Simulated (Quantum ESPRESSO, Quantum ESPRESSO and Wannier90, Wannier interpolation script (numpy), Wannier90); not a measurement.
## MnAu: intrinsic Hall effects

Wanted: a Wannier model of MnAu with spin–orbit coupling, checked against the run, and its Hall response.

Calculated with Quantum ESPRESSO and Wannier90; PBE, plane waves, spinors with spin–orbit coupling; Wannier interpolation.

This is a report of a sequence of runs, with most program output left out.

## 1. The structure

The structure is tetragonal, space group P4/mmm (No. 123). The conventional cell has a = 3.189 Å, b = 3.189 Å, c = 3.310 Å, α = 90.00°, β = 90.00°, γ = 90.00°. Nearest to Mn lie 8 Au at 2.80 Å. Nearest to Au lie 8 Mn at 2.80 Å. Farther neighbours are not listed.

Structure file:

```cif
data_structure
_symmetry_space_group_name_H-M 'P4/mmm'
_symmetry_Int_Tables_number 123
_cell_length_a 3.1887
_cell_length_b 3.1887
_cell_length_c 3.3099
_cell_angle_alpha 90.000
_cell_angle_beta 90.000
_cell_angle_gamma 90.000
_cell_volume 33.65
loop_
_atom_site_label
_atom_site_type_symbol
_atom_site_symmetry_multiplicity
_atom_site_Wyckoff_symbol
_atom_site_fract_x
_atom_site_fract_y
_atom_site_fract_z
_atom_site_occupancy
Mn1 Mn 1 d 0.50000 0.50000 0.50000 1
Au1 Au 1 a 0.00000 0.00000 0.00000 1
```

The cell is taken from the Materials Project. The cell comes from a database of computed structures and need not be a phase that has been made.

## 2. The state with spin–orbit coupling

Anomalous and spin Hall currents need spin–orbit coupling here, so the states are spinors from the start. The run fixes the density and the energy scale for the windows of the Wannier step. With the coupling on, the direction of the moments lowers the symmetry and decides which components may be finite.

Starting order: parallel moments, majority spin along (0.00, 0.00, 1.00).

Contents of scf.in:

```
&control
  calculation = 'scf', prefix = 'w', outdir = './tmp', pseudo_dir = './pseudo'
/
&system
  ibrav = 0, nat = 2, ntyp = 2
  ecutwfc = 82
  occupations = 'smearing', smearing = 'fd', degauss = 0.003675
  nbnd = 55
  noncolin = .true., lspinorb = .true.
  starting_magnetization(1) = 0.350, angle1(1) = 0.0000, angle2(1) = 0.0000
/
&electrons
  conv_thr = 1e-09, mixing_beta = 0.4, mixing_mode = 'plain', electron_maxstep = 100
/
CELL_PARAMETERS angstrom
 3.18872500 0.00000000 0.00000000
 0.00000000 3.18872500 0.00000000
 0.00000000 0.00000000 3.30986300
ATOMIC_SPECIES
 Mn 1.0 Mn.upf
 Au 1.0 Au.upf
ATOMIC_POSITIONS crystal
 Mn 0.50000000 0.50000000 0.50000000
 Au 0.00000000 0.00000000 0.00000000
K_POINTS automatic
 7 7 6 0 0 0
```

On the command line:

```sh
OMP_NUM_THREADS=1 mpirun -n 4 pw.x -nk 4 -in scf.in > scf.out
```

Wall time 45 s (4 MPI ranks of Intel Xeon Platinum 8488C (Sapphire Rapids), shared host); 3 min of CPU time.

This step gave:

```yaml
fermi_energy: 17.10 eV
magnetization: 0, 0, 4.19 μB
absolute_magnetization: 4.34 μB
```

Spin moment in the sphere by atom:

```csv
atom,x (μB),y (μB),z (μB),size
Mn1,0.00,0.00,4.01,4.01
Au2,0.00,0.00,0.09,0.09
```

The run ends ferromagnetic, in the typed pattern.

## 3. States along a path

A path that lies mostly off the mesh serves as the test of the interpolation.

Contents of bands.in:

```
&control
  calculation = 'bands', prefix = 'w', outdir = './tmp', pseudo_dir = './pseudo', verbosity = 'low'
/
&system
  ibrav = 0, nat = 2, ntyp = 2
  ecutwfc = 82
  occupations = 'smearing', smearing = 'fd', degauss = 0.003675
  nbnd = 55
  noncolin = .true., lspinorb = .true.
  starting_magnetization(1) = 0.350, angle1(1) = 0.0000, angle2(1) = 0.0000
/
&electrons
  conv_thr = 1e-09, mixing_beta = 0.4, mixing_mode = 'plain', electron_maxstep = 100, diago_full_acc = .true.
/
CELL_PARAMETERS angstrom
 3.18872500 0.00000000 0.00000000
 0.00000000 3.18872500 0.00000000
 0.00000000 0.00000000 3.30986300
ATOMIC_SPECIES
 Mn 1.0 Mn.upf
 Au 1.0 Au.upf
ATOMIC_POSITIONS crystal
 Mn 0.50000000 0.50000000 0.50000000
 Au 0.00000000 0.00000000 0.00000000
K_POINTS crystal_b
6
 0.00000000 0.00000000 0.00000000 10
 0.00000000 0.50000000 0.00000000 10
 0.50000000 0.50000000 0.00000000 10
 0.00000000 0.00000000 0.00000000 10
 0.00000000 0.00000000 0.50000000 10
 0.00000000 0.50000000 0.50000000 10
```

On the command line:

```sh
OMP_NUM_THREADS=1 mpirun -n 4 pw.x -nk 4 -in bands.in > bands.out
```

Elapsed: 31 s, on 4 MPI ranks; 2.1 min of CPU time.

## 4. States on the Wannier mesh

This interface needs every point of a uniform mesh, without symmetry, and many empty states for the outer window.

Contents of nscf.in:

```
&control
  calculation = 'nscf', prefix = 'w', outdir = './tmp', pseudo_dir = './pseudo', verbosity = 'low'
/
&system
  ibrav = 0, nat = 2, ntyp = 2
  ecutwfc = 82
  occupations = 'smearing', smearing = 'fd', degauss = 0.003675
  nbnd = 90
  noncolin = .true., lspinorb = .true.
  starting_magnetization(1) = 0.350, angle1(1) = 0.0000, angle2(1) = 0.0000
  nosym = .true., noinv = .true.
/
&electrons
  conv_thr = 1e-09, mixing_beta = 0.4, mixing_mode = 'plain', electron_maxstep = 100, diago_full_acc = .true.
/
CELL_PARAMETERS angstrom
 3.18872500 0.00000000 0.00000000
 0.00000000 3.18872500 0.00000000
 0.00000000 0.00000000 3.30986300
ATOMIC_SPECIES
 Mn 1.0 Mn.upf
 Au 1.0 Au.upf
ATOMIC_POSITIONS crystal
 Mn 0.50000000 0.50000000 0.50000000
 Au 0.00000000 0.00000000 0.00000000
K_POINTS crystal
64
 0.0000000000 0.0000000000 0.0000000000 0.01562500
 0.0000000000 0.0000000000 0.2500000000 0.01562500
 0.0000000000 0.0000000000 0.5000000000 0.01562500
 ... (the rest of the uniform mesh)
```

On the command line:

```sh
OMP_NUM_THREADS=1 mpirun -n 4 pw.x -nk 4 -in nscf.in > nscf.out
```

Wall time 74 s (4 MPI ranks); 4.9 min of CPU time.

## 5. The interface to Wannier90

Overlaps between neighbouring points give spreads and the position operator; the spin matrices serve the spin current.

Contents of pw2wan.in:

```
&inputpp
  outdir = './tmp', prefix = 'w', seedname = 'w'
  write_mmn = .true., write_amn = .true., write_spn = .true., spn_formatted = .true.
/
```

On the command line:

```sh
OMP_NUM_THREADS=1 mpirun -n 4 pw2wannier90.x -in pw2wan.in > pw2wannier90.out
```

Run time: 19 s. Hardware: 4 MPI ranks.

## 6. Wannier90

The subspace is chosen for smoothness across the zone with the frozen states kept; with no localisation steps the functions are the projections of the trial orbitals on that subspace.

Contents of w.win:

```
num_wann = 36
num_bands = 74
exclude_bands = 1-16
dis_win_max = 55.31
dis_froz_max = 20.1
dis_num_iter = 40
dis_conv_tol = 1e-7
dis_mix_ratio = 0.8
num_iter = 0
conv_tol = 1e-6
conv_window = 4
num_print_cycles = 50
guiding_centres = true
spinors = true
spn_formatted = true
write_u_matrices = true
begin projections
f=0.500000,0.500000,0.500000:s;p;d
f=0.000000,0.000000,0.000000:s;p;d
end projections
begin unit_cell_cart
ang
 3.18872500 0.00000000 0.00000000
 0.00000000 3.18872500 0.00000000
 0.00000000 0.00000000 3.30986300
end unit_cell_cart
begin atoms_frac
Mn 0.50000000 0.50000000 0.50000000
Au 0.00000000 0.00000000 0.00000000
end atoms_frac
mp_grid = 4 4 4
begin kpoints
 0.0000000000 0.0000000000 0.0000000000
 0.0000000000 0.0000000000 0.2500000000
 0.0000000000 0.0000000000 0.5000000000
 ... (the rest of the uniform mesh)
end kpoints
```

On the command line:

```sh
OMP_NUM_THREADS=1 mpirun -n 4 wannier90.x w > wannier90.out
```

Wannier90's subspace iteration was stopped at its cap, which is common practice; the check of the interpolation is the first test of the model.

Numbers from this step:

```
gauge-invariant spread : 25.38 Å²
diagonal spread        : 2.46e-4 Å²
off-diagonal spread    : 18.77 Å²
total spread           : 44.16 Å²
```

## 7. Check of the interpolation

Before any sum the model is held against the path.

Contents of w.win:

```
(the same file with)
geninterp = true
```

On the command line:

```sh
OMP_NUM_THREADS=1 postw90.x w > geninterp.out
```

Wannier model against the run's bands. The electronic bands at the labelled points (eV, zero at the Fermi level; # counts the bands kept):

```
  point    #14    #15    #16    #17    #18   #19   #20   #21
      Γ  -1.69  -1.52   0.89   1.05   1.87  1.93  1.97  5.89
halfway  -2.27  -1.94   0.57   0.71   1.03  1.22  1.71  2.13
      X  -2.39  -1.92  -1.83  -1.40   0.18  0.53  0.74  1.50
halfway  -1.82  -1.66  -1.48  -1.12   0.78  0.88  1.32  1.72
      M  -1.15  -1.04  -0.84  -0.48  -0.11  1.44  1.89  1.97
halfway  -2.42  -1.53   0.42   0.76   0.97  1.04  1.90  3.18
      Γ  -1.69  -1.52   0.89   1.05   1.87  1.93  1.97  5.89
halfway  -2.17  -1.97   0.46   0.51   1.03  1.30  1.49  1.76
      Z  -2.35  -2.33  -2.27  -1.68   0.10  0.69  0.83  1.58
halfway  -1.86  -1.78  -1.70  -1.34   0.74  0.76  1.44  1.76
      R  -1.30  -1.25  -1.24  -0.49  -0.47  1.21  1.91  1.97
```

The same for DFT:

| point | #14 | #15 | #16 | #17 | #18 | #19 | #20 | #21 |
| --- | --- | --- | --- | --- | --- | --- | --- | --- |
| Γ | -1.69 | -1.52 | 0.89 | 1.05 | 1.87 | 1.93 | 1.97 | 5.01 |
| X | -2.39 | -1.92 | -1.83 | -1.40 | 0.18 | 0.53 | 0.74 | 1.50 |
| M | -1.15 | -1.04 | -0.84 | -0.48 | -0.11 | 1.44 | 1.89 | 1.97 |
| Γ | -1.69 | -1.52 | 0.89 | 1.05 | 1.87 | 1.93 | 1.97 | 5.01 |
| Z | -2.35 | -2.33 | -2.27 | -1.68 | 0.10 | 0.69 | 0.83 | 1.58 |
| R | -1.30 | -1.25 | -1.24 | -0.49 | -0.47 | 1.21 | 1.91 | 1.97 |

This step gave:

```yaml
miss_along_the_path_near_the_fermi_energy_r_m_s: 0.0144 eV
miss_along_the_path_near_the_fermi_energy_largest: 0.0842 eV
```

## 8. Hall conductivity by postw90

postw90 sums the same curvature point by point at zero temperature, here on a coarse mesh as a check of size and sign.

Contents of w.win:

```
(the same file with)
berry = true
berry_task = ahc
berry_kmesh = 16 16 16
fermi_energy_min = 16.0997
fermi_energy_max = 18.0997
fermi_energy_step = 0.1
```

On the command line:

```sh
OMP_NUM_THREADS=1 mpirun -n 4 postw90.x w > ahc.out
```

T = 0 K, mesh [16, 16, 16]. Anomalous Hall conductivity, xy against shift of the Fermi energy, zero at the Fermi energy typed for the model:

```csv
shift of the Fermi energy (eV),"anomalous Hall conductivity, xy (S/cm)"
-1.000,-290
-0.900,-184
-0.800,-323
-0.700,-440
-0.600,-322
-0.500,-373
-0.400,-259
-0.300,-404
-0.200,605
-0.100,-119
0.000,-453
0.100,-390
0.200,2.2
0.300,-892
0.400,-165
0.500,-449
0.600,-306
0.700,48.4
0.800,-254
0.900,-227
1.000,72.5
```

The scan is centred on the Fermi energy typed for the model. At zero temperature and on this coarse mesh it is a rough check: at zero shift it gives (0, 0, -453) S/cm, and the dense sum at 300 K, made further on, gives (0, 0, -199) at a Fermi energy moved by +26 meV. The two lie far apart, so the check confirms nothing.

## 9. Interpolation on dense meshes

Now the model is summed over the zone. Several meshes show the convergence; the finer ones use the symmetry of the state to skip equivalent points.

A script takes Wannier90's subspace and gauge as they are, with no iterations of its own, and reads the exact spin matrices. Pairs of states closer than 0.02 eV are damped in the spin and orbital sums (the key broadening serves the optics alone). Meshes are rounded to multiples of the Wannier mesh, and the results are averaged over the point group, which imposes its zeros and equalities. The key l_leaves_out drops the listed p shells from the orbital operator. Vectors are given as (σ_yz, σ_zx, σ_xy). The axis is that of the majority spin, which the programs print as a positive magnetization (up less down electrons); the magnetic moment of electrons points against their spin, so papers that count along it give the other sign.

Contents of berry.in:

```
seed = w
model = wannier90
reduce_mesh = true
fermi_energy = 17.09972
temperature = 300
threads = 4
electrons = 18
moments = 0.000 -0.000 4.008  0.000 0.000 0.092
meshes = 32 32 32  64 64 64  96 96 96
outer_window = 7.77 55.31
frozen_window = 7.77 20.1
l_leaves_out = 2 5  # p shells of the metals
broadening = 0.05
plane = -0.0 -0.5 -0.5  0 1 0  0 0 1
plane_points = 61
node_window = 0.2
node_mesh = 14
```

On the command line:

```sh
python berry.py berry.in
```

Elapsed: 2 min, on 4 threads; peak memory 0.35 GiB.

Counting electrons on the dense mesh moves the Fermi energy by +26 meV from the typed one; the mesh and smearing of the self-consistent run and the miss of the model all enter. All sums of the script use the moved value.

The model follows the run's bands within 1.5 eV of the Fermi energy to 14 meV r.m.s. and 84 meV at worst, inside the 50 and 400 meV that were set as limits.

On the meshes from coarse to fine the Hall conductivity along the spin axis at 300 K reads -153, -185 and -199 S/cm. The last step changes it by about 7 %.

On the meshes from coarse to fine the spin Hall component z:xy at 300 K reads 69, 66 and 70 (hbar/e) S/cm. The last step changes it by about 5 %.

T = 300 K, mesh [96, 96, 96]. Table of anomalous Hall conductivity, xy by shift of the Fermi energy, zero at the neutral filling:

```
shift of the Fermi energy (eV)  anomalous Hall conductivity, xy (S/cm)
                         -1.50                                     132
                         -1.40                                     426
                         -1.35                                     516
                         -1.25                                     560
                         -1.20                                     490
                         -1.10                                     141
                         -1.00                                   -76.3
                         -0.95                                    -127
                         -0.85                                    -171
                         -0.75                                    -184
                         -0.70                                    -196
                         -0.60                                    -217
                         -0.55                                    -223
                         -0.45                                    -226
                         -0.35                                    -204
                         -0.30                                    -193
                         -0.20                                    -259
                         -0.10                                    -191
                         -0.05                                    -162
                          0.00                                    -199
                          0.05                                    -208
                          0.10                                    -172
                          0.20                                    -192
                          0.30                                    -320
                          0.35                                    -357
                          0.45                                    -378
                          0.55                                    -449
                          0.60                                    -362
                          0.70                                    -184
                          0.75                                    -230
                          0.85                                    -179
                          0.95                                     164
                          1.00                                     322
                          1.10                                     256
                          1.20                                     122
                          1.25                                    90.3
                          1.35                                     141
                          1.40                                     149
                          1.50                                     185
```

T = 300 K, mesh [96, 96, 96]. Spin Hall conductivity, z:xy against shift of the Fermi energy, zero at the neutral filling:

| shift of the Fermi energy (eV) | spin Hall conductivity, z:xy ((hbar/e) S/cm) |
| --- | --- |
| -1.50 | 612 |
| -1.35 | 513 |
| -1.20 | 449 |
| -1.05 | 384 |
| -0.95 | 375 |
| -0.80 | 356 |
| -0.65 | 311 |
| -0.50 | 258 |
| -0.35 | 215 |
| -0.20 | 161 |
| -0.05 | 75.1 |
| 0.00 | 69.8 |
| 0.05 | 72.8 |
| 0.20 | 161 |
| 0.35 | 262 |
| 0.50 | 236 |
| 0.65 | 126 |
| 0.80 | -46 |
| 0.95 | 49.2 |
| 1.05 | 97.8 |
| 1.20 | 43 |
| 1.35 | 10 |
| 1.50 | 19.7 |

[end of part 1 of 2]

[Logs and program files are shortened in this print: banners, set-up blocks, solver, clock and traceback lines can be left out without a mark of their own.]

[Logs are printed without paths, hosts, clocks, repeated set-up lines and the standing remarks that a program may print on its own settings, such as how far it seeks lower states.]

[Hosts, paths, dates, database ids (printed as entryN), source tags and the programs' standing remarks are cut or masked in the printed files.]

[Where a cell is said to come from a database of computed structures, the database is the Materials Project.]

[Lattice constants of own cells that a recipe calls measured were typed without a cited source.]

[This study's Quantum ESPRESSO runs used version 7.5.]
